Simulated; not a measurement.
# Levels of theory for the phonons of InP (P6_3mc)

Which level is worth its cost for the vibrations of InP (P6_3mc)?

Calculated with an electronic-structure code; DFT LDA, scalar-relativistic, plane waves, PAW; PAW set soft_1, in the first sound run; inputs show where later runs differ.

### 1. The structure

Symmetry: P6_3mc, No. 186, hexagonal system. The conventional cell has a = 4.168 Å, b = 4.168 Å, c = 6.840 Å, α = 90.00°, β = 90.00°, γ = 120.00°. Nearest to In lie 4 P at 2.55 to 2.56 Å. Nearest to P lie 4 In at 2.55 to 2.56 Å. Farther neighbours are not listed.

Coordinates:

```cif
data_structure
_symmetry_space_group_name_H-M 'P 1'
_symmetry_Int_Tables_number 1
_cell_length_a 4.1681
_cell_length_b 4.1681
_cell_length_c 6.8400
_cell_angle_alpha 90.000
_cell_angle_beta 90.000
_cell_angle_gamma 120.000
_cell_volume 102.91
loop_
_atom_site_label
_atom_site_type_symbol
_atom_site_fract_x
_atom_site_fract_y
_atom_site_fract_z
_atom_site_occupancy
In1 In 0.66667 0.33333 0.50020 1
In2 In 0.33333 0.66667 0.00020 1
P3 P 0.66667 0.33333 0.87480 1
P4 P 0.33333 0.66667 0.37480 1
```

### 2. Bringing the structure to rest

Harmonic phonons are second derivatives at a point where the forces vanish, and they are wanted at zero stress, so atoms and cell are relaxed first.

input.yaml

```yaml
crystal:
  lattice:
    - [4.1681106533, 0.0, 0.0]
    - [-2.0840553266, 3.6096897115, 0.0]
    - [0.0, 0.0, 6.83999007]
  atoms:
    - { symbol: In, position: [0.66666667, 0.33333333, 0.50019625] }
    - { symbol: In, position: [0.33333333, 0.66666667, 0.00019625] }
    - { symbol: P, position: [0.66666667, 0.33333333, 0.87480475] }
    - { symbol: P, position: [0.33333333, 0.66666667, 0.37480475] }
kpoints:
  mp_grid: { grid: [9, 9, 6] }
hamiltonian:
  xc: lda
  pseudopotentials: { kind: paw, paw: { folder: soft_1 }, xc_functional: pbe }
scf:
  occupations: { method: gaussian, width: 0.02 }
output:
  forces: true
  stress: true
  eigenvalues: true
  write_density: true
  write_potential: true
  elf: true
  volumetric_format: npy
relax:
  adjacent_minimum: "off"
  f_tol: 0.005
  max_steps: 80
  cell: { stress_tol: 0.05 }
```

Run with:

```console
> dft run input.yaml --threads 4 --pin off --max-ram 16384MiB --backend cpu --events-out ev --progress --plain --runs-dir out
```

Numbers of over 12 decimals in the logs are rounded to 6 here.

Output:

```text
Engine: dft, aarch64-unknown-linux-gnu
Pseudopotentials: kind: paw
Pseudopotential: In, paw, valence charge 13, recommended cutoff 420 eV (normal), soft_1/In.paw
Pseudopotential: P, paw, valence charge 5, recommended cutoff 420 eV (normal), soft_1/P.paw
Functional definition: SPW92
  exchange = slater_x
  correlation = pw_c
Crystal: 4 atoms, lattice volume = 102.912 Å³
Basis set: ecut = 420 eV, 1985 PW (Γ)
Bands: 22, of which v1, the nominal top of the filled ones, is band 18 counted from 1 (17 counted from 0)
Symmetry: 12 space group operations
Space group: P63mc (ITA 186), of the structure as read, at distance tolerance 4.7e-5 Å
k-points: 48 of 486 (time reversal used)
Non-local potential: In, projectors of the file, l = 0: 2, l = 1: 2, l = 2: 2, l = 3: 1
Non-local potential: P, projectors of the file, l = 0: 2, l = 1: 2, l = 2: 1
PAW form: soft (Blöchl's): semilocal exchange-correlation on the pseudo side does not see the compensation charge
PAW frozen core: In, regenerated for the run's functional, and the local potential with it (the file was generated under x = pbe(κ = 0.804, μ = 0.219515), c = pbe(β = 0.066725))
PAW frozen core: P, regenerated for the run's functional, and the local potential with it (the file was generated under x = pbe(κ = 0.804, μ = 0.219515), c = pbe(β = 0.066725))
PAW one-centre angular grid: In, 590 points (default); XC on 64 Gauss nodes
PAW one-centre angular grid: P, 110 points (default); XC on 64 Gauss nodes
Initial density: superposition of atomic densities (chi_scale 0.1, normalization cell, long waves kept (reshape's long-wave potential 0.00 eV rms))
Initial wavefunctions: pseudopotential atomic-orbital guess
Functional: x = slater, c = lda
SCF iter   1: F=—  HF=-12367.641581 eV  |F-HF|=—  |Δ(HF+E_count)|=         —  Δρ=3.15e-2  dr2=1.53e0  ethr=3.10e-3  ⟨swp⟩=7.4  Hψ=5787  notcnv=0
preconditioner: auto → Resta (q_TF=auto, 2.290 Å⁻¹)  ε∞=3.9  [insulator: Δε(μ)=0.745 eV  Ē_g=12.865 eV  σ=0.020 eV  W_gap=1.00  n_scr=22 (ndim 8)  ℏωp=22.0 eV  f_vac=0.000  D(μ)=0.00/eV (n_scr^D=0)  ε∞_Penn≈3.9]
SCF iter   2: F=—  HF=-12367.223597 eV  |F-HF|=—  |Δ(HF+E_count)|=   4.18e-1  Δρ=1.66e-2  dr2=2.96e-1  ethr=3.10e-3  ⟨swp⟩=3.0  Hψ=1964  notcnv=0
SCF iter   3: F=—  HF=-12367.154823 eV  |F-HF|=—  |Δ(HF+E_count)|=   6.88e-2  Δρ=4.10e-3  dr2=2.16e-2  ethr=8.23e-4  ⟨swp⟩=2.4  Hψ=1487  notcnv=0
SCF iter   4: F=—  HF=-12367.151627 eV  |F-HF|=—  |Δ(HF+E_count)|=   3.20e-3  Δρ=7.78e-4  dr2=9.86e-4  ethr=6.00e-5  ⟨swp⟩=2.6  Hψ=1592  notcnv=0
SCF iter   5: F=—  HF=-12367.151903 eV  |F-HF|=—  |Δ(HF+E_count)|=   2.76e-4  Δρ=2.79e-4  dr2=8.75e-5  ethr=2.74e-6  ⟨swp⟩=2.9  Hψ=2057  notcnv=0
SCF iter   6: F=—  HF=-12367.151931 eV  |F-HF|=—  |Δ(HF+E_count)|=   2.77e-5  Δρ=3.85e-5  dr2=1.34e-6  ethr=2.43e-7  ⟨swp⟩=2.6  Hψ=1948  notcnv=0
SCF iter   7: F=-12367.151932 eV  HF=-12367.151932 eV  |F-HF|=2.27e-8  |Δ(HF+E_count)|=   8.07e-7  Δρ=7.42e-6  dr2=7.84e-8  ethr=2.78e-10  ⟨swp⟩=13.5  Hψ=9333  notcnv=0
SCF 1 converged in 7 iterations: F = -12367.151932 eV  dr2 = 7.84e-8
  greatest PAW one-centre occupation: 0.982 electrons in one spin orbital (limit 2), on the In atom at site 1 (counted from 0), in its partial waves of l = 2
relax step   1: F+E_penalty+E_count = -12367.15193157 eV  Δ(F+E_penalty+E_count) = +0.000e0 eV  max|allowed force component| = 6.869e-3 eV/Å  Δτ_max = 0.0000 Å  P = -2.605 GPa  Ω = 102.912 Å³  (7 SCF iters, dr2 threshold 1.00e-7 eV, accepted)
Crystal: 4 atoms, lattice volume = 97.871 Å³
Basis set: ecut = 420 eV, 1919 PW (Γ)
Initial density: handed on by an earlier stage of this run
Initial wavefunctions: those handed on with the density
iter 1 solved again at ethr=3.03e-5 eV; its pass at ethr=3.10e-3 eV (dr2=1.09e-2 eV) is discarded
SCF iter   1: F=—  HF=-12367.188052 eV  |F-HF|=—  |Δ(HF+E_count)|=         —  Δρ=2.42e-3  dr2=1.07e-2  ethr=3.03e-5  ⟨swp⟩=2.1  Hψ=6956  notcnv=0
preconditioner: auto → Resta (q_TF=auto, 2.309 Å⁻¹)  ε∞=3.9  [insulator: Δε(μ)=0.721 eV  Ē_g=13.268 eV  σ=0.020 eV  W_gap=1.00  n_scr=22 (ndim 8)  ℏωp=22.5 eV  f_vac=0.015  D(μ)=0.00/eV (n_scr^D=0)  ε∞_Penn≈3.9]
SCF iter   2: F=—  HF=-12367.184974 eV  |F-HF|=—  |Δ(HF+E_count)|=   3.08e-3  Δρ=1.09e-3  dr2=1.87e-3  ethr=2.97e-5  ⟨swp⟩=2.0  Hψ=1526  notcnv=0
SCF iter   3: F=—  HF=-12367.184552 eV  |F-HF|=—  |Δ(HF+E_count)|=   4.22e-4  Δρ=3.04e-4  dr2=1.39e-4  ethr=5.20e-6  ⟨swp⟩=2.0  Hψ=1405  notcnv=0
SCF iter   4: F=—  HF=-12367.184553 eV  |F-HF|=—  |Δ(HF+E_count)|=   1.00e-6  Δρ=6.21e-5  dr2=6.52e-6  ethr=3.87e-7  ⟨swp⟩=2.4  Hψ=1377  notcnv=0
SCF iter   5: F=—  HF=-12367.184554 eV  |F-HF|=—  |Δ(HF+E_count)|=   9.49e-7  Δρ=2.48e-5  dr2=5.16e-7  ethr=1.81e-8  ⟨swp⟩=2.2  Hψ=1866  notcnv=0
SCF iter   6: F=-12367.184554 eV  HF=-12367.184554 eV  |F-HF|=1.68e-9  |Δ(HF+E_count)|=   2.60e-7  Δρ=2.80e-6  dr2=9.67e-9  ethr=1.11e-9  ⟨swp⟩=12.3  Hψ=8462  notcnv=0
SCF 2 converged in 6 iterations: F = -12367.184554 eV  dr2 = 9.67e-9
  greatest PAW one-centre occupation: 0.982 electrons in one spin orbital (limit 2), on the In atom at site 0 (counted from 0), in its partial waves of l = 2
relax step   2: F+E_penalty+E_count = -12367.18455396 eV  Δ(F+E_penalty+E_count) = -3.262e-2 eV  max|allowed force component| = 4.363e-3 eV/Å  Δτ_max = 0.0005 Å  P = +0.725 GPa  Ω = 97.871 Å³  energy of the carried Pulay correction = +5.197e-4 eV  (6 SCF iters, dr2 threshold 4.00e-7 eV, accepted)
Crystal: 4 atoms, lattice volume = 98.924 Å³
iter 1 solved again at ethr=1.30e-6 eV; its pass at ethr=3.10e-3 eV (dr2=4.68e-4 eV) is discarded
SCF iter   1: F=—  HF=-12367.186808 eV  |F-HF|=—  |Δ(HF+E_count)|=         —  Δρ=5.39e-4  dr2=5.43e-4  ethr=1.30e-6  ⟨swp⟩=2.9  Hψ=6593  notcnv=0
preconditioner: auto → Resta (q_TF=auto, 2.305 Å⁻¹)  ε∞=3.9  [insulator: Δε(μ)=0.630 eV  Ē_g=13.243 eV  σ=0.020 eV  W_gap=1.00  n_scr=22 (ndim 8)  ℏωp=22.4 eV  f_vac=0.023  D(μ)=0.00/eV (n_scr^D=0)  ε∞_Penn≈3.9]
SCF iter   2: F=—  HF=-12367.186652 eV  |F-HF|=—  |Δ(HF+E_count)|=   1.56e-4  Δρ=2.37e-4  dr2=8.90e-5  ethr=1.30e-6  ⟨swp⟩=2.0  Hψ=1363  notcnv=0
SCF iter   3: F=—  HF=-12367.186631 eV  |F-HF|=—  |Δ(HF+E_count)|=   2.15e-5  Δρ=7.03e-5  dr2=7.67e-6  ethr=2.47e-7  ⟨swp⟩=2.0  Hψ=1360  notcnv=0
SCF iter   4: F=—  HF=-12367.186630 eV  |F-HF|=—  |Δ(HF+E_count)|=   2.33e-7  Δρ=2.03e-5  dr2=6.47e-7  ethr=2.13e-8  ⟨swp⟩=3.0  Hψ=1977  notcnv=0
SCF iter   5: F=-12367.186630 eV  HF=-12367.186630 eV  |F-HF|=2.10e-8  |Δ(HF+E_count)|=   4.68e-8  Δρ=6.39e-6  dr2=4.03e-8  ethr=1.11e-9  ⟨swp⟩=12.1  Hψ=8618  notcnv=0
SCF 3 converged in 5 iterations: F = -12367.186630 eV  dr2 = 4.03e-8
relax step   3: F+E_penalty+E_count = -12367.18663033 eV  Δ(F+E_penalty+E_count) = -2.076e-3 eV  max|allowed force component| = 8.534e-4 eV/Å  Δτ_max = 0.0006 Å  P = -0.054 GPa  Ω = 98.924 Å³  energy of the carried Pulay correction = +4.090e-4 eV  (5 SCF iters, dr2 threshold 4.00e-7 eV, accepted)
[...]
relax step   4: F+E_penalty+E_count = -12367.18665150 eV  Δ(F+E_penalty+E_count) = -2.117e-5 eV  max|allowed force component| = 6.163e-5 eV/Å  Δτ_max = 0.0002 Å  P = -0.001 GPa  Ω = 98.851 Å³  energy of the carried Pulay correction = +4.166e-4 eV  (4 SCF iters, dr2 threshold 1.08e-8 eV, accepted)
Initial wavefunctions: pseudopotential atomic-orbital guess (no wavefunctions were taken with the density)
iter 1 solved again at ethr=3.12e-7 eV; its pass at ethr=3.10e-3 eV (dr2=1.12e-4 eV) is discarded
SCF iter   1: F=—  HF=-12367.186278 eV  |F-HF|=—  |Δ(HF+E_count)|=         —  Δρ=3.38e-5  dr2=1.95e-7  ethr=3.12e-7  ⟨swp⟩=4.0  Hψ=9444  notcnv=0
preconditioner: auto → Resta (q_TF=auto, 2.306 Å⁻¹)  ε∞=3.9  [insulator: Δε(μ)=0.640 eV  Ē_g=13.242 eV  σ=0.020 eV  W_gap=1.00  n_scr=22 (ndim 8)  ℏωp=22.4 eV  f_vac=0.022  D(μ)=0.00/eV (n_scr^D=0)  ε∞_Penn≈3.9]
SCF iter   2: F=—  HF=-12367.186277 eV  |F-HF|=—  |Δ(HF+E_count)|=   1.27e-6  Δρ=1.65e-5  dr2=5.25e-8  ethr=5.41e-10  ⟨swp⟩=2.9  Hψ=2087  notcnv=0
SCF iter   3: F=—  HF=-12367.186277 eV  |F-HF|=—  |Δ(HF+E_count)|=   1.10e-8  Δρ=4.13e-6  dr2=3.74e-9  ethr=1.46e-10  ⟨swp⟩=1.4  Hψ=1114  notcnv=0
SCF iter   4: F=-12367.186277 eV  HF=-12367.186277 eV  |F-HF|=2.00e-11  |Δ(HF+E_count)|=  1.93e-10  Δρ=1.67e-7  dr2=1.80e-11  ethr=1.00e-12  ⟨swp⟩=7.9  Hψ=7374  notcnv=0
SCF 5 converged in 4 iterations: F = -12367.186277 eV  dr2 = 1.80e-11
relax step   5: F+E_penalty+E_count = -12367.18627704 eV  Δ(F+E_penalty+E_count) = +3.745e-4 eV  max|allowed force component| = 6.241e-5 eV/Å  Δτ_max = 0.0000 Å  P = -0.004 GPa  Ω = 98.851 Å³  stress off target by 4.69e-3 GPa  SCF on the basis re-selected at this cell (its energy is not comparable with the rows above)  (4 SCF iters)
basis re-selected at this cell: Δ(F+E_penalty+E_count) = +3.745e-4 eV, ΔP = -0.004 GPa vs the last step (what re-selecting the basis moved, of the pressure what is left beyond the Pulay correction that the steps carried, after the strain that the cell walked since its last selection, with what the two solves' SCF thresholds leave and, on support functions, any second-order correction that the steps lacked; it is no m [...]
SCF converged after 4 iterations
Free energy (F): -12367.186277 eV
Harris-Foulkes:  -12367.186277 eV  (|F-HF|=2.00e-11)
Internal energy: -12367.186277 eV  (E = F + TS)
E sigma→0 (E₀):  -12367.186277 eV
Fermi energy:    7.376857 eV
--- Per-component energies (eV) ---
  E_band       = -106.081261
  E_kinetic    = 578.429655
  E_local      = -2654.365864  (includes V_loc(G=0)·N_el)
  E_nonlocal   = 727.910945
  E_hartree    = 1060.681756
  E_xc         = -428.269547
  E_vxc        = -303.548549  (∫ρ·V_xc dr)
  E_paw        = -9198.548258  (= ΣΔE_a)
  E_vpaw       = -575.871177  (= ΣTr[D̂ρ^β])
  E_aug_tail   = 0.000167  (compensation charges beyond the density's cutoff)
  E_ewald      = -2453.828904
  E_core_change = 0.803772  (= ΣΔE_core)
  E_smearing   = -0.000000  (= −TS)
  E_closure    = -0.000000  (closes the sum)
  Σ components = -12367.186277   (vs F -12367.186277, Δ=0.00e0)
--- Forces (eV/Å), atoms counted from 1 ---
  atom   1  In    -0.00000000     0.00000000    -0.00006255
  atom   2  In     0.00000000    -0.00000000    -0.00006255
  atom   3  P     -0.00000000     0.00000000     0.00006228
  atom   4  P      0.00000000    -0.00000000     0.00006228
  max |Σ_I F_I| component: 5.44e-7 eV/Å
--- Stress (GPa, compression-positive) ---
       -0.003999      -0.000000      -0.000000
       -0.000000      -0.003999       0.000000
       -0.000000       0.000000      -0.004687
  P = ⅓ Tr σ = -0.0042 GPa (-0.042 kbar)
--- Band table (eV; the first three rows and the last of 48) ---
  k-point 0: bands = [... 14 lower, 5.9749, 6.9340, 7.0568, 7.0568, 7.6965, 8.1543, 10.8745, 10.8745]
  k-point 1: bands = [... 14 lower, 6.0349, 6.0349, 6.9670, 6.9670, 8.2269, 8.4604, 10.9492, 10.9492]
  k-point 2: bands = [... 14 lower, 6.2057, 6.2057, 6.7385, 6.7385, 8.4377, 8.9294, 11.1644, 11.1644]
  k-point 47: bands = [... 14 lower, 3.6300, 3.6300, 5.5152, 5.5152, 9.4724, 9.4724, 11.5561, 11.5561]
--- Relaxed structure (4 steps of the walk, 4 accepted, 1 SCFs on fresh bases) ---
  F+E_penalty+E_count = -12367.18627704 eV   max|allowed force component| = 6.241e-5 eV/Å   (the final SCF, on the basis selected at the relaxed cell)
  cell:  # Å, volume = 98.8508 Å³
    - [4.110977, -2.8471841991792914e-11, 0]
    - [-2.055489, 3.560211, 0]
    - [0, 0, 6.753974]
  atoms:
    - { symbol: In, position: [0.666667, 0.333333, 0.500323] }
    - { symbol: In, position: [0.333333, 0.666667, 0.00032305] }
    - { symbol: P, position: [0.666667, 0.333333, 0.874678] }
    - { symbol: P, position: [0.333333, 0.666667, 0.374678] }
```

Run time: 16 s. Hardware: 4 threads of Arm Neoverse V2, shared host; peak memory 0.41 GiB; 61 s of CPU time.

Step by step:

```tsv
step	energy less that of the first step (eV)	largest force component (eV/Å)	pressure (GPa)	volume (Å³)
1	0.0000	0.0069	-2.60	102.91
2	-0.0326	0.0044	0.72	97.87
3	-0.0347	0.0009	-0.05	98.92
4	-0.0347	0.0001	0.00	98.85
5*	-0.0343	0.0001	0.00	98.85
```

Relaxation steps marked * repeat the geometry before them on a plane-wave basis chosen anew for their cell, so energy and pressure can jump there.

Forces are held to the 12 operations that the run works with; a distortion that breaks them can't arise in this run.

```tsv
conventional cell, symmetrised	before	after	change
a (Å)	4.168	4.111	-1.4 %
b (Å)	4.168	4.111	-1.4 %
c (Å)	6.840	6.754	-1.3 %
volume (Å³/atom)	25.73	24.71	-3.9 %
```

Final coordinates:

```xyz
4
Lattice="4.1110 0.0000 0.0000 -2.0555 3.5602 0.0000 0.0000 0.0000 6.7540" Properties=species:S:1:pos:R:3 pbc="T T T"
In    2.0555    1.1867    3.3792
In    0.0000    2.3735    0.0022
P     2.0555    1.1867    5.9076
P     0.0000    2.3735    2.5306
```

This step gave:

```yaml
pressure: -0.004229 GPa
gap_on_the_k_mesh: 0.6397 eV
volume_per_atom: 24.71 Å³
direct_gap_on_mesh: 0.6397 eV
```

Electrostatic potential energy in the ac plane at fractional y = 0.333, with atoms of In and P within 0.2 Å of it. With pseudopotentials it is smooth inside the atoms' cores, unlike the true potential.

Ten even steps from '_' (-40 eV) to '@' (11 eV), each cell a mean:
```
@@%%%%%%@@@@%%**::..::++%%@@
@@@@@@@@@@@@##--______..**%%
@@@@@@@@@@@@##::________**%%
@@@@@@@@@@@@##--______..**%%
@@@@@@@@@@@@%%**::..::==%%@@
@@@@@@@@@@@@@@%%##****##@@@@
@@@@@@@@@@@@@@@@%%%%%%%%@@@@
@@@@@@@@@@@@@@%%######%%@@@@
@@@@@@@@@@@@%%**==--==++%%@@
@@@@@@@@@@@@**==::..::--**%%
@@@@@@@@@@%%++::......::==##
@@@@@@@@@@%%++::........==##
@@@@@@@@@@%%**--......::++%%
@@@@@@@@@@@@%%++--::--==##%%
@@@@@@@@@@@@@@%%******##%%@@
@@@@@@@@@@@@@@@@@@%%%%@@@@@@
@@@@@@@@@@@@@@@@@@@@@@@@@@@@
@@@@@@@@@@@@@@@@@@@@@@@@@@@@
@@@@@@@@@@@@@@@@@@@@@@@@@@@@
@@@@@@@@@@@@@@@@@@@@@@@@@@@@
@@@@@@@@@@@@@@@@@@@@@@@@@@@@
@@%%%%%%@@@@@@@@@@@@@@@@@@@@
@@%%%%%%@@@@@@%%######%%@@@@
```
Columns run along a (4.1 Å; values clipped at the 3rd and 97th percentile), rows up along c (6.8 Å). Atoms in or near the plane, at fractional coordinates: In at (0.67, 0.50), P at (0.67, 0.87).

ELF in the ac plane at fractional y = 0.333, with atoms of In and P within 0.2 Å of it. It is the smooth field of the valence electrons, not physical close to the nuclei.

Values, 23 rows by 14 columns, each cell a mean:
```
0.38 0.25 0.22 0.23 0.33 0.57 0.80 0.83 0.66 0.48 0.60 0.79 0.82 0.69
0.47 0.28 0.21 0.24 0.40 0.66 0.84 0.80 0.33 0.08 0.22 0.66 0.85 0.76
0.51 0.30 0.21 0.24 0.45 0.69 0.82 0.69 0.10 0.01 0.05 0.47 0.82 0.77
0.48 0.26 0.16 0.20 0.42 0.65 0.78 0.70 0.24 0.08 0.17 0.54 0.78 0.73
0.37 0.18 0.09 0.12 0.31 0.54 0.73 0.78 0.74 0.68 0.72 0.78 0.75 0.63
0.25 0.10 0.05 0.07 0.20 0.41 0.66 0.78 0.86 0.89 0.87 0.82 0.69 0.52
0.15 0.06 0.03 0.04 0.12 0.26 0.47 0.60 0.67 0.69 0.67 0.63 0.51 0.35
0.12 0.06 0.03 0.04 0.10 0.19 0.29 0.31 0.31 0.31 0.31 0.32 0.30 0.24
0.15 0.10 0.08 0.09 0.14 0.20 0.23 0.24 0.22 0.20 0.21 0.24 0.23 0.21
0.22 0.21 0.20 0.20 0.22 0.22 0.24 0.23 0.12 0.07 0.10 0.19 0.25 0.22
0.31 0.36 0.38 0.37 0.33 0.25 0.24 0.17 0.03 0.01 0.02 0.11 0.24 0.24
0.41 0.52 0.55 0.54 0.45 0.29 0.23 0.16 0.02 0.00 0.01 0.09 0.23 0.25
0.52 0.63 0.65 0.64 0.56 0.36 0.23 0.20 0.08 0.03 0.06 0.16 0.23 0.28
0.60 0.67 0.67 0.67 0.62 0.46 0.25 0.24 0.22 0.19 0.21 0.24 0.24 0.36
0.59 0.64 0.64 0.64 0.61 0.50 0.30 0.23 0.25 0.26 0.25 0.23 0.27 0.41
0.51 0.56 0.58 0.57 0.53 0.43 0.29 0.22 0.21 0.22 0.21 0.21 0.27 0.37
0.39 0.46 0.50 0.48 0.41 0.31 0.19 0.15 0.14 0.14 0.14 0.14 0.18 0.26
0.25 0.33 0.37 0.35 0.27 0.18 0.09 0.06 0.05 0.05 0.05 0.05 0.08 0.14
0.17 0.23 0.26 0.25 0.18 0.12 0.06 0.04 0.03 0.03 0.03 0.04 0.06 0.09
0.16 0.19 0.22 0.21 0.17 0.13 0.10 0.10 0.10 0.11 0.11 0.10 0.10 0.11
0.20 0.21 0.22 0.22 0.20 0.20 0.22 0.27 0.31 0.33 0.32 0.29 0.23 0.20
0.25 0.23 0.23 0.23 0.24 0.31 0.47 0.57 0.61 0.61 0.61 0.60 0.50 0.36
0.29 0.23 0.23 0.23 0.27 0.42 0.66 0.75 0.74 0.71 0.73 0.75 0.69 0.52
```
Columns run along a (4.1 Å), rows up along c (6.8 Å). Atoms in or near the plane, at fractional coordinates: In at (0.67, 0.50), P at (0.67, 0.87).

Valence density in the ac plane at fractional y = 0.333, with atoms of In and P within 0.2 Å of it. It is the smooth field of the valence electrons, not physical close to the nuclei.

Ten steps, logarithmic in the rise over the least value, from '_' (0.03 × 1e0 e/Å³) to '@' (9.70 × 1e0 e/Å³), each cell a mean:
```
::::::::::::--==========----
::::..::::::--==------====--
::......::::--==--..::====--
....__....::--==--::--==--::
..______....----========--::
__________..::--======--::..
__________....::--------::..
__________....::--------::..
__________..::--++**++==::..
..______....--++##%%%%**==::
..........::==##@@@@@@%%++--
::......::::==##@@@@@@%%++--
::::::::::::==**%%@@%%##==--
::::::::::::--==**##**++--::
::::::::::::::::--==----::::
....::::....................
............______________..
__......____________________
____..______________________
__......____________________
............................
....::::......::::::::::....
::::::::::::::----------::::
```
Columns run along a (4.1 Å), rows up along c (6.8 Å). Atoms in or near the plane, at fractional coordinates: In at (0.67, 0.50), P at (0.67, 0.87).

In this step the volume went from 25.73 to 24.71 Å³/atom.

[end of part 1 of 3]

[Logs are printed without paths, hosts, clocks, repeated set-up lines and the standing remarks that a program may print on its own settings, such as how far it seeks lower states.]

[Hosts, paths, dates, database ids (printed as entryN), source tags and the programs' standing remarks are cut or masked in the printed files.]
